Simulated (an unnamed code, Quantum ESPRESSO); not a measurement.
# BeSe (F-43m): third-order response

Aim: Raman and infrared lines of BeSe (F-43m).

Program: Quantum ESPRESSO 8.0 development, patched. Level of theory: DFT LDA, scalar-relativistic, plane waves, PseudoDojo norm-conserving pseudopotentials. Results are calculated unless marked as measured.

Report form: the programs' logs are mostly left out.

The database entry behind the starting cell differs from later determinations by our own check (about 1.3 % short), so it need not match the best structure at ambient conditions.

## 1. The starting structure

The structure is cubic, space group F-43m (No. 216). The conventional cell has a = 5.070 Å, b = 5.070 Å, c = 5.070 Å, α = 90.00°, β = 90.00°, γ = 90.00°. Be has 4 Se at 2.20 Å nearest. Nearest to Se lie 4 Be at 2.20 Å. Farther neighbours and most contacts between anions are not listed.

## 2. A first look

A cheap run with smearing and empty bands tells whether the crystal has a gap, which decides between fixed occupations and smearing later on.

Contents of probe.in:

```
&control
   calculation = 'scf'
   prefix = 'x'
   outdir = './tmp'
   pseudo_dir = './pseudo'
   tprnfor = .true.
   tstress = .true.
   verbosity = 'high'
/
&system
   ibrav = 2
   celldm(1) = 9.58091145
   nat = 2
   ntyp = 2
   ecutwfc = 88.0
   occupations = 'smearing'
   smearing = 'gaussian'
   degauss = 0.01
/
&electrons
   conv_thr = 1.0d-07
   mixing_beta = 0.7
   electron_maxstep = 100
/
ATOMIC_SPECIES
 Be      9.0122  Be.upf
 Se     78.9710  Se.upf
ATOMIC_POSITIONS crystal
 Be     0.000000000   0.000000000   0.000000000
 Se     0.250000000   0.250000000   0.250000000
K_POINTS automatic
 6 6 6 0 0 0
```

Command:

```
$ OMP_NUM_THREADS=1 mpirun -n 2 pw.x -nk 2 -in probe.in > probe.out
```

Hardware: 2 MPI ranks of Intel Xeon Platinum 8488C (Sapphire Rapids), shared host.

Read from the output:

| Property | Result |
| --- | --- |
| volume per atom | 16.29 Å³ |
| pressure | 0.6830 GPa |
| gap on the k-mesh | 2.388 eV |

A gap of 2.4 eV opens on this mesh, so the crystal is taken as an insulator; the start stands at 0.68 GPa.

## 3. Relaxation

The relaxation runs at a cutoff a fifth above that of the response, since stress converges more slowly with the basis than frequencies do. Forces and stress are brought to rest with tight thresholds.

Contents of relax.in:

```
&control
   calculation = 'vc-relax'
   prefix = 'x'
   outdir = './tmp'
   pseudo_dir = './pseudo'
   tprnfor = .true.
   tstress = .true.
   forc_conv_thr = 2.0d-05
   etot_conv_thr = 1.0d-07
   nstep = 40
/
&system
   ibrav = 2
   celldm(1) = 9.58091145
   nat = 2
   ntyp = 2
   ecutwfc = 106
   occupations = 'fixed'
   nbnd = 12
/
&electrons
   conv_thr = 1.0d-11
   mixing_beta = 0.7
   electron_maxstep = 100
/
&ions
/
&cell
   press_conv_thr = 0.2
/
ATOMIC_SPECIES
 Be      9.0122  Be.upf
 Se     78.9710  Se.upf
ATOMIC_POSITIONS crystal
 Be     0.000000000   0.000000000   0.000000000
 Se     0.250000000   0.250000000   0.250000000
K_POINTS automatic
 8 8 8 0 0 0
```

Command:

```
$ OMP_NUM_THREADS=1 mpirun -n 2 pw.x -nk 2 -in relax.in > relax.out
```

Relaxation path:

| step | energy less that of the first step (eV) | largest force (eV/Å) | pressure (GPa) | volume (Å³) |
| --- | --- | --- | --- | --- |
| 1 | 0.0000 | 0.0000 | 0.59 | 32.58 |
| 2 | -0.0003 | 0.0000 | 0.33 | 32.68 |
| 3 | -0.0004 | 0.0000 | 0.05 | 32.79 |
| 4 | -0.0004 | 0.0000 | 0.00 | 32.81 |
| 5 | -0.0004 | 0.0000 | 0.00 | 32.81 |
| 6 | -0.0004 | 0.0000 | 0.00 | 32.81 |

| conventional cell, symmetrised | before | after | change |
| --- | --- | --- | --- |
| a (Å) | 5.070 | 5.082 | +0.2 % |
| b (Å) | 5.070 | 5.082 | +0.2 % |
| c (Å) | 5.070 | 5.082 | +0.2 % |
| volume (Å³/atom) | 16.29 | 16.40 | +0.7 % |

The relaxed structure:

```cif
data_structure
_symmetry_space_group_name_H-M 'P 1'
_symmetry_Int_Tables_number 1
_cell_length_a 3.5934
_cell_length_b 3.5934
_cell_length_c 3.5934
_cell_angle_alpha 60.000
_cell_angle_beta 60.000
_cell_angle_gamma 60.000
_cell_volume 32.81
loop_
_atom_site_label
_atom_site_type_symbol
_atom_site_fract_x
_atom_site_fract_y
_atom_site_fract_z
_atom_site_occupancy
Be1 Be 0.00000 0.00000 0.00000 1
Se2 Se 0.25000 0.25000 0.25000 1
```

The last row of the table of steps is pw.x's closing run on a basis chosen anew for the final cell, so its energy can jump.

This step gave:

* volume per atom: 16.40 Å³
* pressure: 0 GPa
* gap on the k-mesh: 2.405 eV

The volume changes by +0.7 % from the cell with which this run began.

## 4. Ground state

Perturbation theory inherits every error of the wavefunctions, so the threshold is set near the limit of the arithmetic. With a gap, occupations are fixed, which also allows the response to an electric field.

Contents of scf.in:

```
&control
   calculation = 'scf'
   prefix = 'x'
   outdir = './tmp'
   pseudo_dir = './pseudo'
   tprnfor = .true.
   tstress = .true.
/
&system
   ibrav = 2
   celldm(1) = 9.6031654
   nat = 2
   ntyp = 2
   ecutwfc = 88.0
   occupations = 'fixed'
   nbnd = 12
/
&electrons
   conv_thr = 1.0d-12
   mixing_beta = 0.7
   electron_maxstep = 100
/
ATOMIC_SPECIES
 Be      9.0122  Be.upf
 Se     78.9710  Se.upf
ATOMIC_POSITIONS crystal
 Be     0.000000000   0.000000000   0.000000000
 Se     0.250000000   0.250000000   0.250000000
K_POINTS automatic
 8 8 8 0 0 0
```

Command:

```
$ OMP_NUM_THREADS=1 mpirun -n 2 pw.x -nk 2 -in scf.in > scf.out
```

Numbers from this step:

* pressure: -0.006000 GPa

The cell stands at -0.0060 GPa, close enough for phonons.

## 5. Linear response at Γ

At q = 0 one unit cell holds all displacements; symmetry groups them into irreducible representations that are solved one by one. The response to a field gives ε∞ and the Born charges, which polar modes need. Third-order response adds the Raman tensors.

Contents of ph.in:

```
phonons
&inputph
   prefix = 'x'
   outdir = './tmp'
   fildyn = 'g.dyn'
   tr2_ph = 1.0d-18
   epsil = .true.
   lraman = .true.
   elop = .true.
/
0.000000000000 0.000000000000 0.000000000000
```

Command:

```
$ OMP_NUM_THREADS=1 mpirun -n 2 ph.x -nk 2 -in ph.in > ph.out
```

This step gave:

| Item | Value |
| --- | --- |
| miss of the charge sum rule | 0.01492 e |
| largest acoustic frequency at the zone centre before the sum rule | 0.31 cm⁻¹ |
| highest optical zone-centre mode (no LO-TO term) | 523.2 cm⁻¹ |
| lowest optical zone-centre mode | 523.2 cm⁻¹ |
| mean high-frequency dielectric constant | 6.157 |
| largest Born charge in size (third of the trace) | 1.494 e |

Born charge (rows field, columns displacement), before the sum rule (e), principal values of the symmetric part by kind of site:

| atom | atoms with these values | low | middle | high | mean |
| --- | --- | --- | --- | --- | --- |
| Be1 | 1 | 1.48 | 1.48 | 1.48 | 1.48 |
| Se2 | 1 | -1.49 | -1.49 | -1.49 | -1.49 |

In full for Se2:

```
-1.49  0.00  0.00
 0.00 -1.49  0.00
 0.00  0.00 -1.49
```

High-frequency dielectric tensor:

```
6.16 0.00 0.00
0.00 6.16 0.00
0.00 0.00 6.16
```

The acoustic modes at Γ come out as far as 0.3 cm⁻¹ from zero, where they should vanish, a small numerical error; the Born charges miss their sum rule by 0.015 e, which is good.

## 6. Modes with the sum rule

A rigid shift of the crystal must cost nothing, but grids and finite bases break this; the acoustic sum rule is imposed before the matrix is diagonalised again. With Born charges the intensities follow, and the static dielectric tensor.

Contents of dynmat.in:

```
&input
   fildyn = 'g.dyn'
   asr = 'simple'
   fileig = 'dynmat.eig'
   lperm = .true.
/
```

Command:

```
$ dynmat.x -in dynmat.in > dynmat.out
```

Numbers from this step:

| Quantity | Value |
| --- | --- |
| mean static dielectric constant | 7.654 |

Unit eigenvectors of the mass-weighted matrix after the sum rule; no LO-TO term. The modes at Γ (shares of kinetic energy by element, %):

| mode | frequency (cm⁻¹) | symmetry | Be % | Se % |
| --- | --- | --- | --- | --- |
| 1 | 0.0 | acoustic | 10 | 90 |
| 2 | 0.0 | acoustic | 10 | 90 |
| 3 | 0.0 | acoustic | 10 | 90 |
| 4 | 523.2 | T2 | 90 | 10 |
| 5 | 523.2 | T2 | 90 | 10 |
| 6 | 523.2 | T2 | 90 | 10 |

Displacements in mode 6 (523.2 cm⁻¹), the largest set to 1:
```
Be1  0.12  1.00 -0.06
Se2 -0.01 -0.11  0.01
```

Degenerate modes summed, no LO-TO term. Infrared lines, with heights relative to the strongest:

| position (cm⁻¹) | lines merged | label | IR intensity, relative |
| --- | --- | --- | --- |
| 523 | 3 | T2 | 100 |

Degenerate modes summed. Raman lines, with heights relative to the strongest:

| position (cm⁻¹) | lines merged | label | Raman activity, relative |
| --- | --- | --- | --- |
| 523 | 3 | T2 | 100 |

Static dielectric tensor (ions relaxed, fixed cell):

```
7.65 0.00 0.00
0.00 7.65 0.00
0.00 0.00 7.65
```

The rule moves no optical mode by more than 0.1 cm⁻¹.

## 7. Sum rules set otherwise (asr crystal)

The rule can be imposed in more than one way; the choices should agree where the raw error is small.

Contents of dynmat.in:

```
&input
   fildyn = 'g.dyn'
   asr = 'crystal'
   fileig = 'dynmat.eig'
   lperm = .true.
/
```

Command:

```
$ dynmat.x -in dynmat.in > dynmat.out
```

Zone-centre frequencies as printed; negative means imaginary. Modes:

| mode | frequency (cm⁻¹) |
| --- | --- |
| 1 | 0 |
| 2 | 0 |
| 3 | 0 |
| 4 | 523.2 |
| 5 | 523.2 |
| 6 | 523.2 |

Against the first rule no mode moves by more than 0.1 cm⁻¹.

## 8. Sum rules set otherwise (asr no)

Without the rule the raw error of the acoustic modes shows.

Contents of dynmat.in:

```
&input
   fildyn = 'g.dyn'
   asr = 'no'
   fileig = 'dynmat.eig'
   lperm = .true.
/
```

Command:

```
$ dynmat.x -in dynmat.in > dynmat.out
```

This step gave:

* mean static dielectric constant: 7.642

Zone-centre frequencies as printed; negative means imaginary. Modes:

| mode | frequency (cm⁻¹) |
| --- | --- |
| 1 | 0.31 |
| 2 | 0.31 |
| 3 | 0.31 |
| 4 | 523.2 |
| 5 | 523.2 |
| 6 | 523.2 |

Against the first rule no mode moves by more than 0.4 cm⁻¹.

## 9. Modes along a direction of q (1 0 0)

A longitudinal polar mode sets up a macroscopic field that stiffens it; the term hangs on the direction from which q goes to zero.

Contents of dynmat.in:

```
&input
   fildyn = 'g.dyn'
   asr = 'simple'
   fileig = 'dynmat.eig'
   q(1) = 1.0
   q(2) = 0.0
   q(3) = 0.0
/
```

Command:

```
$ dynmat.x -in dynmat.in > dynmat.out
```

Numbers from this step:

| Quantity | Value |
| --- | --- |
| highest mode moved by the LO-TO term | 583.4 cm⁻¹ |

Zone-centre frequencies as printed; negative means imaginary. Modes:

| mode | frequency (cm⁻¹) |
| --- | --- |
| 1 | 0 |
| 2 | 0 |
| 3 | 0 |
| 4 | 523.2 |
| 5 | 523.2 |
| 6 | 583.4 |

The field moves one mode, from 523 to 583 cm⁻¹; the others stay.

## 10. The same in the unnamed code

A second program on the same cell, potentials, cutoff and meshes tests the implementation of the phonon response, not its convergence. Its field response is summed in its own way. Its k mesh is centred on Γ.

This step: DFT LDA, scalar-relativistic, plane waves, PseudoDojo norm-conserving pseudopotentials (unnamed code).

Contents of input.yaml:

```yaml
crystal:
  lattice:
    - [-2.5408881403, 0.0, 2.5408881403]
    - [0.0, 2.5408881403, 2.5408881403]
    - [-2.5408881403, 2.5408881403, 0.0]
  atoms:
    - { symbol: Be, position: [0.0, 0.0, 0.0] }
    - { symbol: Se, position: [0.25, 0.25, 0.25] }
kpoints:
  mp_grid: { grid: [8, 8, 8] }
hamiltonian:
  xc: lda
  pseudopotentials: { kind: nc, accuracy: standard }
scf:
  occupations: { method: fixed }
output:
  eigenvalues: true
basis:
  ecutwfc: 1197.301
phonons:
  method: dfpt
  dielectric: true
  rigid_motions: translations
  raman: true
```

Command:

```
$ dft run input.yaml --threads 2 --pin off --max-ram 4096MiB --backend cpu --events-out ev --progress --plain --runs-dir out
```

Wall time 2.7 min (2 threads); peak memory 1.1 GiB; 5.4 min of CPU time.

This step gave:

- sum-rule residual before enforcement: 9.14e-4 eV/Å²
- miss of the charge sum rule: 9.71e-4 e
- estimated error of the dielectric tensor: 0.01626
- estimated error of the Born charges: 0.01752 e
- mean high-frequency dielectric constant: 6.099
- largest Born charge in size (third of the trace): 1.48 e
- mean static dielectric constant: 7.582

Transverse modes. Lines of the infrared spectrum (strongest = 100):

| position (cm⁻¹) | label | IR intensity ((D/Å)²/amu), degenerate modes summed, relative |
| --- | --- | --- |
| 523 | T2 | 100 |

Activity x (w_L - w)^4 (n + 1)/w, 532 nm, 300 K. Lines of the Raman spectrum (strongest = 100):

| position (cm⁻¹) | label | Stokes intensity, strongest 100 |
| --- | --- | --- |
| 523 | T2 | 100 |

The log warns that the force constants on this k mesh are to be taken as unconverged.

## 11. Side by side: QE PseudoDojo and the unnamed code, PseudoDojo

Worked out from the results:

* root-mean-square difference: 0.01 cm⁻¹
* largest difference: 0.01 cm⁻¹

Frequencies side by side, by row:

| q (reciprocal lattice) | mode | QE PseudoDojo (cm⁻¹) | unnamed code, PseudoDojo (cm⁻¹) |
| --- | --- | --- | --- |
| 0 0 0 | 1 | 0 | 0 |
| 0 0 0 | 2 | 0 | 0 |
| 0 0 0 | 3 | 0 | 0 |
| 0 0 0 | 4 | 523.2 | 523.2 |
| 0 0 0 | 5 | 523.2 | 523.2 |
| 0 0 0 | 6 | 523.2 | 523.2 |

The two runs side by side. Further quantities:

| quantity | QE PseudoDojo | unnamed code, PseudoDojo |
| --- | --- | --- |
| mean ε∞ | 6.157 | 6.099 |
| largest Born charge in size (e; the first before, the second after the charge sum rule) | 1.494 | 1.48 |
| summed IR intensity ((D/Å)²/amu) | 18.91 | 18.74 |
| summed Raman activity (Å⁴/amu) | 109.3 | 117.7 |

At the zone centre the largest difference (acoustic modes at Γ apart) is 0.002 % of the highest mode; the summed Raman activity differs by 7.1 %.

## 12. Results

```
space group after relaxation                                           : F-43m
volume per atom                                                        : 16.4 Å³
gap on the k-mesh                                                      : 2.41 eV
highest optical zone-centre mode (no LO-TO term)                       : 523.2 cm⁻¹
highest mode moved by the LO-TO term                                   : 583.4 cm⁻¹
mean high-frequency dielectric constant                                : 6.16
largest Born charge in size (third of the trace)                       : 1.49 e
mean static dielectric constant                                        : 7.65
imaginary optical modes at the zone centre (no q mesh in this session) : none
largest difference from the unnamed code, PseudoDojo                             : 0.01 cm⁻¹
```

What this shows: The largest Raman activity of BeSe (F-43m) lies at 523 cm⁻¹ and the strongest infrared line at 523 cm⁻¹ (transverse modes). At the LDA level the optical modes of BeSe (F-43m) at the zone centre (no LO-TO term) lie at 523 cm⁻¹. Along the directions run, the highest mode that the macroscopic field moves lies at 583 cm⁻¹. Lattice motion raises the mean dielectric constant from 6.157 to 7.654. The Born charge of Be is 1.479 e against a formal charge of +2: moving the atom carries less polarisation than a rigid ion would, as is usual in tetrahedral, largely covalent crystals. The Lyddane-Sachs-Teller relation holds: (ωLO/ωTO)² is 1.24 and ε₀/ε∞ is 1.24. QE PseudoDojo and the unnamed code, PseudoDojo agree to 0.01 cm⁻¹ (0.002 % of the highest mode compared) on all solved modes but the acoustic ones at Γ, without the LO-TO term. These are harmonic frequencies at zero temperature: anharmonic shifts and linewidths and thermal expansion are left out. The unnamed code's log warns that force constants on this k mesh are to be taken as unconverged, an error that the frequencies of both programs share. The build is a development version in which the Raman tensors of release 7.5 are mended; dynmat.x leaves out the electro-optic term of LO lines.

[Host names and launcher messages were left out of these logs when they were recorded.]

[Logs are printed without paths, hosts, clocks, repeated set-up lines and the standing remarks that a program may print on its own settings, such as how far it seeks lower states.]

[Hosts, paths, dates, database ids (printed as entryN), source tags and the programs' standing remarks are cut or masked in the printed files.]
